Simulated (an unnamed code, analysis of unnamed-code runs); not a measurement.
## O_i (6-fold void) (+1) in a 56-atom cell of Na2MoO4 (Fd-3m)

Wanted: the geometry of O_i (6-fold void) at charge +1 in Na2MoO4 (Fd-3m), and the states that it brings. We take a cell of 56 host atoms with 1 O put in.

Main program and level: unnamed code; plane-wave PAW DFT, PBEsol; relaxation and single points of a defect supercell at fixed charge in a uniform background.

**1. The starting structure**

The cell holds 57 atoms: 16 Na, 8 Mo and 33 O. Its edges and angles: a = 9.086 Å, b = 9.086 Å, c = 9.086 Å, α = 90.0°, β = 90.0°, γ = 90.0°. It derives from Na2MoO4 (space group Fd-3m). Nearest the centre at fractional (0.397, 0.625, 0.353): O57 at 0.00 Å, O36 at 1.98 Å, O54 at 1.98 Å, Mo20 at 1.99 Å, Mo22 at 1.99 Å, O49 at 2.19 Å, O26 at 2.19 Å, O30 at 2.37 Å. The cell carries charge +1.

Screening for the image-charge correction: ε∞ = 2.94, ε0 = 6.43, from a response run on this crystal (DFPT, PBEsol) at that run's own cell.

The cell's shortest repeat is 9.1 Å.

The total moment is held at 1 μB.

**2. Relaxing the atoms, PBEsol**

Each atom starts 0.05 Å or so off its site in a random direction: a symmetric start keeps its symmetry, and would miss off-centre moves and Jahn–Teller distortions. Forces are taken at the zone centre alone. The cell holds 1 electron fewer than the neutral one, with a uniform background that keeps it neutral on the whole. The electron count is odd, so at least one spin is unpaired; this run locks the moment at 1 μB.

qp1_M1.relax_smeared/input.yaml reads:

```yaml
crystal:
  lattice:
    - [9.08595436, 0.0, 0.0]
    - [0.0, 9.08595436, 0.0]
    - [0.0, 0.0, 9.08595436]
  atoms:
    - { symbol: Na, position: [0.125, 0.125, 0.125] }
    - { symbol: Na, position: [0.125, 0.625, 0.625] }
    - { symbol: Na, position: [0.625, 0.125, 0.625] }
    - { symbol: Na, position: [0.625, 0.625, 0.125] }
    - { symbol: Na, position: [0.125, 0.375, 0.375] }
    - { symbol: Na, position: [0.125, 0.875, 0.875] }
    - { symbol: Na, position: [0.625, 0.375, 0.875] }
    - { symbol: Na, position: [0.625, 0.875, 0.375] }
    - { symbol: Na, position: [0.375, 0.375, 0.125] }
    - { symbol: Na, position: [0.375, 0.875, 0.625] }
    - { symbol: Na, position: [0.875, 0.375, 0.625] }
    - { symbol: Na, position: [0.875, 0.875, 0.125] }
    - { symbol: Na, position: [0.375, 0.125, 0.375] }
    - { symbol: Na, position: [0.375, 0.625, 0.875] }
    - { symbol: Na, position: [0.875, 0.125, 0.875] }
    - { symbol: Na, position: [0.875, 0.625, 0.375] }
    - { symbol: Mo, position: [0.0, 0.0, 0.5] }
    - { symbol: Mo, position: [0.0, 0.5, 0.0] }
    - { symbol: Mo, position: [0.5, 0.0, 0.0] }
    - { symbol: Mo, position: [0.5, 0.5, 0.5] }
    - { symbol: Mo, position: [0.25, 0.25, 0.75] }
    - { symbol: Mo, position: [0.25, 0.75, 0.25] }
    - { symbol: Mo, position: [0.75, 0.25, 0.25] }
    - { symbol: Mo, position: [0.75, 0.75, 0.75] }
    - { symbol: O, position: [0.36275191, 0.36275191, 0.86275191] }
    - { symbol: O, position: [0.36275191, 0.86275191, 0.36275191] }
    - { symbol: O, position: [0.86275191, 0.36275191, 0.36275191] }
    - { symbol: O, position: [0.86275191, 0.86275191, 0.86275191] }
    - { symbol: O, position: [0.38724809, 0.11275191, 0.11275191] }
    - { symbol: O, position: [0.38724809, 0.61275191, 0.61275191] }
    - { symbol: O, position: [0.88724809, 0.11275191, 0.61275191] }
    - { symbol: O, position: [0.88724809, 0.61275191, 0.11275191] }
    - { symbol: O, position: [0.11275191, 0.11275191, 0.38724809] }
    - { symbol: O, position: [0.11275191, 0.61275191, 0.88724809] }
    - { symbol: O, position: [0.61275191, 0.11275191, 0.88724809] }
    - { symbol: O, position: [0.61275191, 0.61275191, 0.38724809] }
    - { symbol: O, position: [0.11275191, 0.38724809, 0.11275191] }
    - { symbol: O, position: [0.11275191, 0.88724809, 0.61275191] }
    - { symbol: O, position: [0.61275191, 0.38724809, 0.61275191] }
    - { symbol: O, position: [0.61275191, 0.88724809, 0.11275191] }
    - { symbol: O, position: [0.13724809, 0.13724809, 0.86275191] }
    - { symbol: O, position: [0.13724809, 0.63724809, 0.36275191] }
    - { symbol: O, position: [0.63724809, 0.13724809, 0.36275191] }
    - { symbol: O, position: [0.63724809, 0.63724809, 0.86275191] }
    - { symbol: O, position: [0.13724809, 0.36275191, 0.63724809] }
    - { symbol: O, position: [0.13724809, 0.86275191, 0.13724809] }
    - { symbol: O, position: [0.63724809, 0.36275191, 0.13724809] }
    - { symbol: O, position: [0.63724809, 0.86275191, 0.63724809] }
    - { symbol: O, position: [0.38724809, 0.38724809, 0.38724809] }
    - { symbol: O, position: [0.38724809, 0.88724809, 0.88724809] }
    - { symbol: O, position: [0.88724809, 0.38724809, 0.88724809] }
    - { symbol: O, position: [0.88724809, 0.88724809, 0.38724809] }
    - { symbol: O, position: [0.36275191, 0.13724809, 0.63724809] }
    - { symbol: O, position: [0.36275191, 0.63724809, 0.13724809] }
    - { symbol: O, position: [0.86275191, 0.13724809, 0.13724809] }
    - { symbol: O, position: [0.86275191, 0.63724809, 0.63724809] }
    - { symbol: O, position: [0.397476, 0.625, 0.352524] }
  host:
    repeats: [1, 1, 1]
    atoms:
      - { symbol: Na, position: [0.125, 0.125, 0.125] }
      - { symbol: Na, position: [0.125, 0.625, 0.625] }
      # ... 54 more atoms of the perfect host
total_charge: 1
basis:
  ecutwfc: 420
  xc_grid: 2
hamiltonian:
  xc: pbesol
  pseudopotentials: { kind: paw, paw: { folder: soft_1 }, xc_functional: pbe }
kpoints:
  mp_grid: { grid: [1, 1, 1] }
magnetization:
  spin_polarized: true
  initial_magnetization: 1
  spin_locking: { lock_magnetization: hard }
scf:
  occupations: { method: fermi_dirac, width: 0.01 }
  max_iter: 80
output:
  forces: true
  charged_corrections:
    epsilon: 2.94
    static_epsilon: 6.43
    defect_position: [0.397476, 0.625, 0.352524]
relax:
  f_tol: 0.01
  max_steps: 80
  random_displacement: { amplitude: 0.05, seed: 7893 }
checkpoint:
  write: "../qp1_M1.relax_smeared.run"
  compress: false
  write_wavefunctions: true
  write_every: 100000
```

Command:

```console
dft run input.yaml --threads 4 --pin off --max-ram 11304MiB --backend cpu --events-out ev --progress --plain --runs-dir out
```

Numbers of over 12 decimals in the logs are rounded to 6 here.

Log:

```text
[... repeated set-up lines and file paths are left out, and long positions are rounded to six places ...]
Engine: dft, aarch64-unknown-linux-gnu
Pseudopotentials: kind: paw
Pseudopotential: Na, paw, valence charge 9, recommended cutoff 420 eV (normal), soft_1/Na.paw
Pseudopotential: Mo, paw, valence charge 14, recommended cutoff 420 eV (normal), soft_1/Mo.paw
Pseudopotential: O, paw, valence charge 6, recommended cutoff 420 eV (normal), soft_1/O.paw
Functional definition: PBEsol
  exchange = pbesol_x
  correlation = pbesol_c
Crystal: 57 atoms, lattice volume = 750.087 Å³
Basis set: ecut = 420 eV, 14771 PW (Γ), exchange–correlation on 128×128×128 points (8 copies of the dense FFT grid, shifted against one another)
Bands: 284, of which v1, the nominal top of the filled ones, is band 227 counted from 1 (226 counted from 0)
Symmetry: 1 space group operations
k-points: 1
Non-local potential: Na, projectors of the file, l = 0: 3, l = 1: 2, l = 2: 1
Non-local potential: Mo, projectors of the file, l = 0: 3, l = 1: 2, l = 2: 2, l = 3: 1
Non-local potential: O, projectors of the file, l = 0: 2, l = 1: 2, l = 2: 1
PAW form: soft (Blöchl's): semilocal exchange-correlation on the pseudo side does not see the compensation charge
PAW frozen core: Na, regenerated for the run's functional, and the local potential with it (the file was generated under x = pbe(κ = 0.804, μ = 0.219515), c = pbe(β = 0.066725))
PAW frozen core: Mo, regenerated for the run's functional, and the local potential with it (the file was generated under x = pbe(κ = 0.804, μ = 0.219515), c = pbe(β = 0.066725))
PAW frozen core: O, regenerated for the run's functional, and the local potential with it (the file was generated under x = pbe(κ = 0.804, μ = 0.219515), c = pbe(β = 0.066725))
PAW one-centre angular grid: Na, 110 points (default); XC on 64 Gauss nodes
PAW one-centre angular grid: Mo, 590 points (default); XC on 64 Gauss nodes
PAW one-centre angular grid: O, 110 points (default); XC on 64 Gauss nodes
Initial density: superposition of atomic densities (chi_scale 0.1, normalization cell, long waves kept (reshape's long-wave potential 0.31 eV rms))
Starting moments: Σ|m| = 1 μB on 57 of 57 sites
Initial wavefunctions: pseudopotential atomic-orbital guess
Functional: x = pbesol(κ = 0.804, μ = 0.123457), c = pbesol(β = 0.046)
SCF iter   1: F=—  HF=-81304.259553 eV  |F-HF|=—  |Δ(HF+E_count)|=         —  Δρ=4.99e-2 (↑4.72e-2 ↓4.99e-2)  dr2=9.85e1  dr2_m=4.85e-1  M=1.000 μB ∫|m|=1.134 μB  β_m=0.30  ethr=3.10e-3  ⟨swp⟩=6.0  Hψ=2020  notcnv=0
preconditioner: auto → Resta (q_TF=auto, 2.508 Å⁻¹)  ε∞=4.5  [insulator: Δε(μ)=0.115 eV  Ē_g=11.662 eV  σ=0.010 eV  W_gap=0.99  n_scr=202 (ndim 8)  ℏωp=21.9 eV  f_vac=0.000  D(μ)=0.63/eV (n_scr^D=0)  ε∞_Penn≈4.5]
spin=Collinear: Resta preconditioning applied to the charge; magnetization (m = ρ↑ − ρ↓) channel mixes plain (no charge-response kernel on spin).
SCF iter   2: F=—  HF=-81312.195154 eV  |F-HF|=—  |Δ(HF+E_count)|=    7.94e0  Δρ=3.23e-2 (↑3.11e-2 ↓3.23e-2)  dr2=4.44e1  dr2_m=4.06e-1  M=1.000 μB ∫|m|=1.469 μB  β_m=0.57  ethr=3.10e-3  ⟨swp⟩=3.0  Hψ=1037  notcnv=0  defer=101
SCF iter   3: F=—  HF=-81332.872431 eV  |F-HF|=—  |Δ(HF+E_count)|=    2.07e1  Δρ=9.31e-3 (↑9.31e-3 ↓8.81e-3)  dr2=3.22e0  dr2_m=6.85e-2  M=1.000 μB ∫|m|=2.060 μB  β_m=0.71  ethr=3.10e-3  ⟨swp⟩=4.0  Hψ=1049  notcnv=0  defer=100
SCF iter   4: F=—  HF=-81332.510782 eV  |F-HF|=—  |Δ(HF+E_count)|=   3.62e-1  Δρ=3.45e-3 (↑3.45e-3 ↓2.93e-3)  dr2=3.36e-1  dr2_m=1.32e-2  M=1.000 μB ∫|m|=2.330 μB  β_m=0.79  ethr=7.11e-4  ⟨swp⟩=3.0  Hψ=862  notcnv=0  defer=100
SCF iter   5: F=—  HF=-81332.634606 eV  |F-HF|=—  |Δ(HF+E_count)|=   1.24e-1  Δρ=1.38e-3 (↑1.38e-3 ↓1.38e-3)  dr2=4.50e-2  dr2_m=1.79e-3  M=1.000 μB ∫|m|=2.411 μB  β_m=0.89  ethr=7.42e-5  ⟨swp⟩=3.0  Hψ=1030  notcnv=0  defer=100
SCF iter   6: F=—  HF=-81332.644331 eV  |F-HF|=—  |Δ(HF+E_count)|=         —  Δρ=5.23e-4 (↑5.23e-4 ↓4.48e-4)  dr2=4.44e-3  dr2_m=3.78e-4  M=1.000 μB ∫|m|=2.447 μB  β_m=0.89  ethr=9.93e-6  ⟨swp⟩=3.0  Hψ=895  notcnv=0  defer=100
SCF iter   7: F=—  HF=-81332.646759 eV  |F-HF|=—  |Δ(HF+E_count)|=   2.43e-3  Δρ=1.82e-4 (↑1.37e-4 ↓1.82e-4)  dr2=5.28e-4  dr2_m=3.61e-5  M=1.000 μB ∫|m|=2.451 μB  β_m=0.93  ethr=9.81e-7  ⟨swp⟩=2.0  Hψ=940  notcnv=0  defer=100
SCF iter   8: F=—  HF=-81332.647081 eV  |F-HF|=—  |Δ(HF+E_count)|=   3.22e-4  Δρ=8.89e-5 (↑8.89e-5 ↓7.19e-5)  dr2=9.74e-5  dr2_m=6.99e-6  M=1.000 μB ∫|m|=2.452 μB  β_m=0.90  ethr=1.17e-7  ⟨swp⟩=2.0  Hψ=832  notcnv=0  defer=100
SCF iter   9: F=—  HF=-81332.647137 eV  |F-HF|=—  |Δ(HF+E_count)|=   5.66e-5  Δρ=1.89e-5 (↑1.89e-5 ↓1.47e-5)  dr2=5.88e-6  dr2_m=6.35e-7  M=1.000 μB ∫|m|=2.452 μB  β_m=0.93  ethr=2.15e-8  ⟨swp⟩=2.0  Hψ=829  notcnv=0  defer=100
SCF iter  10: F=—  HF=-81332.647141 eV  |F-HF|=—  |Δ(HF+E_count)|=   3.37e-6  Δρ=5.26e-6 (↑5.26e-6 ↓4.68e-6)  dr2=5.55e-7  dr2_m=2.92e-8  M=1.000 μB ∫|m|=2.452 μB  β_m=0.97  ethr=1.30e-9  ⟨swp⟩=2.0  Hψ=829  notcnv=0  defer=100
SCF iter  11: F=-81332.647141 eV  HF=-81332.647141 eV  |F-HF|=2.38e-7  |Δ(HF+E_count)|=   4.12e-7  Δρ=3.40e-6 (↑3.40e-6 ↓3.00e-6)  dr2=3.33e-7  dr2_m=5.91e-9  M=1.000 μB ∫|m|=2.452 μB  ethr=1.22e-10  ⟨swp⟩=1.0  Hψ=1545  notcnv=0
SCF 1 converged in 11 iterations: F = -81332.647141 eV  dr2 = 3.33e-7
  greatest PAW one-centre occupation: 0.999 electrons in one spin orbital (limit 2), on the Na atom at site 2 (counted from 0), in its partial waves of l = 0
relax step   1: F+E_penalty+E_count = -81332.64714076 eV  Δ(F+E_penalty+E_count) = +0.000e0 eV  max|allowed force component| = 6.454e0 eV/Å  Δτ_max = 0.0000 Å  (11 SCF iters, dr2 threshold 2.50e-6 eV, accepted)
[... the SCF cycles and remarks between the steps are left out from here to the last step ...]
relax step   2: F+E_penalty+E_count = -81334.89161168 eV  Δ(F+E_penalty+E_count) = -2.244e0 eV  max|allowed force component| = 2.334e0 eV/Å  Δτ_max = 0.1437 Å  (7 SCF iters, dr2 threshold 1.00e-4 eV, accepted)
relax step   3: F+E_penalty+E_count = -81335.31096027 eV  Δ(F+E_penalty+E_count) = -4.193e-1 eV  max|allowed force component| = 6.276e-1 eV/Å  Δτ_max = 0.2000 Å  (7 SCF iters, dr2 threshold 1.00e-4 eV, accepted)
relax step   4: F+E_penalty+E_count = -81335.44817000 eV  Δ(F+E_penalty+E_count) = -1.372e-1 eV  max|allowed force component| = 8.606e-1 eV/Å  Δτ_max = 0.2000 Å  (8 SCF iters, dr2 threshold 2.85e-5 eV, accepted)
relax step   5: F+E_penalty+E_count = -81335.89000863 eV  Δ(F+E_penalty+E_count) = -4.418e-1 eV  max|allowed force component| = 1.505e0 eV/Å  Δτ_max = 0.1958 Å  (14 SCF iters, dr2 threshold 5.35e-5 eV, accepted)
[...]
relax step  13: F+E_penalty+E_count = -81337.81461946 eV  Δ(F+E_penalty+E_count) = -6.653e-2 eV  max|allowed force component| = 3.636e-1 eV/Å  Δτ_max = 0.2000 Å  (7 SCF iters, dr2 threshold 3.23e-5 eV, accepted)
relax step  14: F+E_penalty+E_count = -81337.81688350 eV  Δ(F+E_penalty+E_count) = -2.264e-3 eV  max|allowed force component| = 3.209e-1 eV/Å  Δτ_max = 0.1133 Å  (7 SCF iters, dr2 threshold 1.61e-5 eV, accepted)
relax step  15: F+E_penalty+E_count = -81337.84439878 eV  Δ(F+E_penalty+E_count) = -2.752e-2 eV  max|allowed force component| = 1.453e-1 eV/Å  Δτ_max = 0.1003 Å  (6 SCF iters, dr2 threshold 5.13e-5 eV, accepted)
relax step  16: F+E_penalty+E_count = -81337.84665220 eV  Δ(F+E_penalty+E_count) = -2.253e-3 eV  max|allowed force component| = 1.641e-1 eV/Å  Δτ_max = 0.0275 Å  (6 SCF iters, dr2 threshold 4.33e-6 eV, accepted)
relax step  17: F+E_penalty+E_count = -81337.85068590 eV  Δ(F+E_penalty+E_count) = -4.034e-3 eV  max|allowed force component| = 3.827e-2 eV/Å  Δτ_max = 0.0272 Å  (6 SCF iters, dr2 threshold 5.52e-6 eV, accepted)
relax step  18: F+E_penalty+E_count = -81337.85093928 eV  Δ(F+E_penalty+E_count) = -2.534e-4 eV  max|allowed force component| = 1.333e-2 eV/Å  Δτ_max = 0.0040 Å  (6 SCF iters, accepted)
SCF iter   1: F=—  HF=-81337.848852 eV  |F-HF|=—  |Δ(HF+E_count)|=         —  Δρ=3.73e-4 (↑3.73e-4 ↓3.03e-4)  dr2=4.02e-4  dr2_m=4.68e-4  M=1.000 μB ∫|m|=1.138 μB  β_m=0.65  ethr=1.21e-6  ⟨swp⟩=5.0  Hψ=1383  notcnv=0  defer=102
SCF iter   2: F=—  HF=-81337.850930 eV  |F-HF|=—  |Δ(HF+E_count)|=   2.08e-3  Δρ=1.50e-4 (↑1.50e-4 ↓1.21e-4)  dr2=7.01e-5  dr2_m=7.64e-5  M=1.000 μB ∫|m|=1.138 μB  β_m=0.65  ethr=8.86e-8  ⟨swp⟩=2.0  Hψ=1004  notcnv=0  defer=102
SCF iter   3: F=—  HF=-81337.850982 eV  |F-HF|=—  |Δ(HF+E_count)|=   5.11e-5  Δρ=1.24e-5 (↑1.24e-5 ↓1.12e-5)  dr2=1.83e-6  dr2_m=3.42e-7  M=1.000 μB ∫|m|=1.138 μB  β_m=0.68  ethr=1.55e-8  ⟨swp⟩=2.0  Hψ=911  notcnv=0  defer=102
SCF iter   4: F=—  HF=-81337.850982 eV  |F-HF|=—  |Δ(HF+E_count)|=   5.82e-7  Δρ=4.67e-6 (↑4.62e-6 ↓4.67e-6)  dr2=3.94e-7  dr2_m=4.08e-8  M=1.000 μB ∫|m|=1.138 μB  β_m=0.83  ethr=4.04e-10  ⟨swp⟩=2.0  Hψ=971  notcnv=0  defer=102
SCF iter   5: F=—  HF=-81337.850982 eV  |F-HF|=—  |Δ(HF+E_count)|=   2.65e-7  Δρ=1.10e-6 (↑1.08e-6 ↓1.10e-6)  dr2=2.60e-8  dr2_m=6.50e-10  M=1.000 μB ∫|m|=1.138 μB  β_m=0.87  ethr=8.70e-11  ⟨swp⟩=2.0  Hψ=925  notcnv=0  defer=102
SCF iter   6: F=-81337.850982 eV  HF=-81337.850982 eV  |F-HF|=7.36e-9  |Δ(HF+E_count)|=   1.66e-8  Δρ=6.69e-7 (↑4.82e-7 ↓6.69e-7)  dr2=1.05e-8  dr2_m=2.17e-10  M=1.000 μB ∫|m|=1.138 μB  ethr=5.73e-12  ⟨swp⟩=1.0  Hψ=1501  notcnv=0
SCF 19 converged in 6 iterations: F = -81337.850982 eV  dr2 = 1.05e-8
relax step  19: F+E_penalty+E_count = -81337.85098239 eV  Δ(F+E_penalty+E_count) = -4.311e-5 eV  max|allowed force component| = 5.118e-3 eV/Å  Δτ_max = 0.0113 Å  (6 SCF iters, accepted)
NSCF: frozen V_eff on 1 k-points
the band table was solved once a step of the walk had ended and its energy, with any forces and stress, was formed, with the checks that follow a solve (2066 applications of the Hamiltonian). They found nothing against the state; [...]
SCF converged after 6 iterations
Stability checked in part: among states of this total moment the steps that led to this state did not find it unstable. No probe was made; neither looks for a lower state of another moment (fixed_total_moment; see scf.lower_state_search)
Magnetization: 1.0000 μB (227.0000 up, 226.0000 down)
Absolute magnetization: 1.1387 μB (∫|ρ↑−ρ↓|, with the PAW one-centre terms)
Spin contamination: 0.0032 ħ² per cell (⟨S²⟩ above its minimum at these occupations)
Per-site moments (μB) at R_I (Å): [(-5.189656624709437e-6, 0.965167), (0.000210843, 0.964931), (8.570303556352499e-5, 0.972844), [... 54 left out ...]
Free energy (F): -81337.850982 eV
Harris-Foulkes:  -81337.850982 eV  (|F-HF|=7.36e-9)
Internal energy: -81337.850982 eV  (E = F + TS)
E sigma→0 (E₀):  -81337.850982 eV
Fermi energy:    4.647386 (↑ 6.016270, ↓ 4.644338) eV
--- Per-component energies (eV) ---
  E_band       = -5571.627985
  E_kinetic    = 10706.201487
  E_local      = -44219.855379  (includes V_loc(G=0)·N_el)
  E_nonlocal   = 7372.211876
  E_hartree    = 15144.922993
  E_xc         = -4299.277443
  E_vxc        = -5474.741961  (∫ρ·V_xc dr)
  E_paw        = -34924.626272  (= ΣΔE_a)
  E_vpaw       = -4245.317127  (= ΣTr[D̂ρ^β])
  E_aug_tail   = 0.026437  (compensation charges beyond the density's cutoff)
  E_ewald      = -31121.168684
  E_core_change = 3.714002  (= ΣΔE_core)
  E_smearing   = -0.000000  (= −TS)
  E_closure    = -0.000000  (closes the sum)
  E_deformation_potential = 14.024494  (in the stress; not in F)
  Σ components = -81337.850982   (vs F -81337.850982, Δ=0.00e0)
--- Forces (eV/Å), atoms counted from 1 ---
  atom   1  Na    -0.00041473     0.00040532     0.00014727
  atom   2  Na     0.00109732     0.00103431     0.00061418
  [... 1 atom left out ...]
  atom   4  Na    -0.00232170     0.00141869    -0.00054761
  [... 15 atoms left out ...]
  atom  20  Mo    -0.00490382    -0.00311134     0.00096594
  [... 1 atom left out ...]
  atom  22  Mo    -0.00044466    -0.00015043     0.00162202
  [... 3 atoms left out ...]
  atom  26  O     -0.00195689    -0.00096247     0.00019574
  [... 3 atoms left out ...]
  atom  30  O     -0.00002558    -0.00082661    -0.00104518
  [... 5 atoms left out ...]
  atom  36  O      0.00435661     0.00387370    -0.00358370
  [... 5 atoms left out ...]
  atom  42  O     -0.00050765    -0.00004741    -0.00022045
  [... 6 atoms left out ...]
  atom  49  O      0.00300243     0.00223872     0.00248286
  [... 4 atoms left out ...]
  atom  54  O     -0.00045350    -0.00217218     0.00511895
  [... 2 atoms left out ...]
  atom  57  O     -0.00322748     0.00068963    -0.00451095
  max |Σ_I F_I| component: 8.95e-5 eV/Å
--- Charged-cell corrections in eV (Makov–Payne, q = +1.000 e, ε = 6.430) ---
  F (periodic)     = -81337.850982  (uncorrected; the corrections below are reported, never added to it)
  E_corr1          = +0.349659  (monopole, q²α_M/2εL)
  F Makov-Payne    = -81337.501323  (F + E_corr1; no measured alignment; for a localised charge, not one spread in a band: unchecked)
  no potential alignment in this run, which stands beside a crystal: run the host's input off dft write-host-input, and read the two finished runs by dft place-levels (neither reads a slab, a wire or a sheet, whose cell leaves a vacuum)
--- Band table (eV) ---
  k-point 0 ↑: bands = ["-56.8473", "-55.9887", "-55.9197", "-55.9185", [... 276 left out ...] "14.2943", "14.3444", "14.3557", "14.4154"]
  k-point 0 ↓: bands = ["-56.8555", "-55.9950", "-55.9221", "-55.9208", [... 276 left out ...] "14.3000", "14.3536", "14.3600", "14.4197"]
--- Relaxed structure (19 steps of the walk, 19 accepted, 0 SCFs on fresh bases) ---
  F+E_penalty+E_count = -81337.85098239 eV   max|allowed force component| = 5.118e-3 eV/Å
  atoms:
    - { symbol: Na, position: [0.121516, 0.132367, 0.130348] }
    - { symbol: Na, position: [0.120699, 0.626926, 0.632776] }
    [... 1 atom left out ...]
    - { symbol: Na, position: [0.650044, 0.615059, 0.120658] }
    [... 15 atoms left out ...]
    - { symbol: Mo, position: [0.500743, 0.499233, 0.497451] }
    [... 1 atom left out ...]
    - { symbol: Mo, position: [0.239191, 0.760964, 0.264112] }
    [... 3 atoms left out ...]
    - { symbol: O, position: [0.353584, 0.871040, 0.371231] }
    [... 3 atoms left out ...]
    - { symbol: O, position: [0.384015, 0.616037, 0.600753] }
    [... 5 atoms left out ...]
    - { symbol: O, position: [0.614060, 0.611698, 0.384435] }
    [... 5 atoms left out ...]
    - { symbol: O, position: [0.129205, 0.646559, 0.371254] }
    [... 6 atoms left out ...]
    - { symbol: O, position: [0.388183, 0.386148, 0.384142] }
    [... 4 atoms left out ...]
    - { symbol: O, position: [0.328894, 0.670440, 0.083064] }
    [... 2 atoms left out ...]
    - { symbol: O, position: [0.396639, 0.604306, 0.199758] }
```

Elapsed: 3.4 min, on 4 threads of Arm Neoverse V1, shared host; peak memory 1.5 GiB.

The steps of the relaxation:

```csv
step,energy less that of the first step (eV),largest force component (eV/Å)
1,0.0000,6.4542
2,-2.2445,2.3342
3,-2.6638,0.6276
4,-2.8010,0.8606
5,-3.2429,1.5047
6,-3.6290,1.6238
7,-4.0258,0.5709
8,-4.1252,0.7969
9,-4.2459,1.2407
10,-4.5822,1.3135
11,-4.7677,1.4750
12,-5.1009,0.5149
13,-5.1675,0.3636
14,-5.1697,0.3209
15,-5.1973,0.1453
16,-5.1995,0.1641
17,-5.2035,0.0383
18,-5.2038,0.0133
19,-5.2038,0.0051
```

The atoms that moved most (Å, from the sites as typed, ahead of the random displacement, the mean shift of all atoms taken out):

```csv
atom,dx,dy,dz,length
O57,-0.008,-0.184,-1.388,1.400
O54,-0.308,0.306,-0.492,0.656
Na14,0.094,-0.092,-0.264,0.295
O46,-0.108,0.114,0.195,0.250
Na4,0.227,-0.086,-0.039,0.246
Na9,0.089,-0.219,-0.039,0.239
Mo22,-0.099,0.104,0.128,0.192
O26,-0.084,0.079,0.077,0.139
```

The largest force component ends at 0.0051 eV/Å, within the tolerance of 0.01 eV/Å. The energy fell by 5.20 eV, counted from the randomly displaced start.

Neighbours of O57 at the end:

```csv
atom,distance (Å)
O54,1.365
Mo22,2.101
Na4,2.414
Na9,2.418
O36,2.593
O49,2.596
O26,2.908
O42,2.912
```

Among the atoms that came to bonding distance: O54–O57 1.37 Å (from 1.98).

(Part 1 of 2 ends here.)

[Logs are printed without paths, hosts, clocks, repeated set-up lines and the standing remarks that a program may print on its own settings, such as how far it seeks lower states.]

[Hosts, paths, dates, database ids (printed as entryN), source tags and the programs' standing remarks are cut or masked in the printed files.]

[A defect's name tells the site on which it was built; relaxed atoms can leave that site.]

[For some hosts the program warned that the k-mesh of the response run may be too coarse for force constants and the static dielectric constant; such warnings are not shown here.]
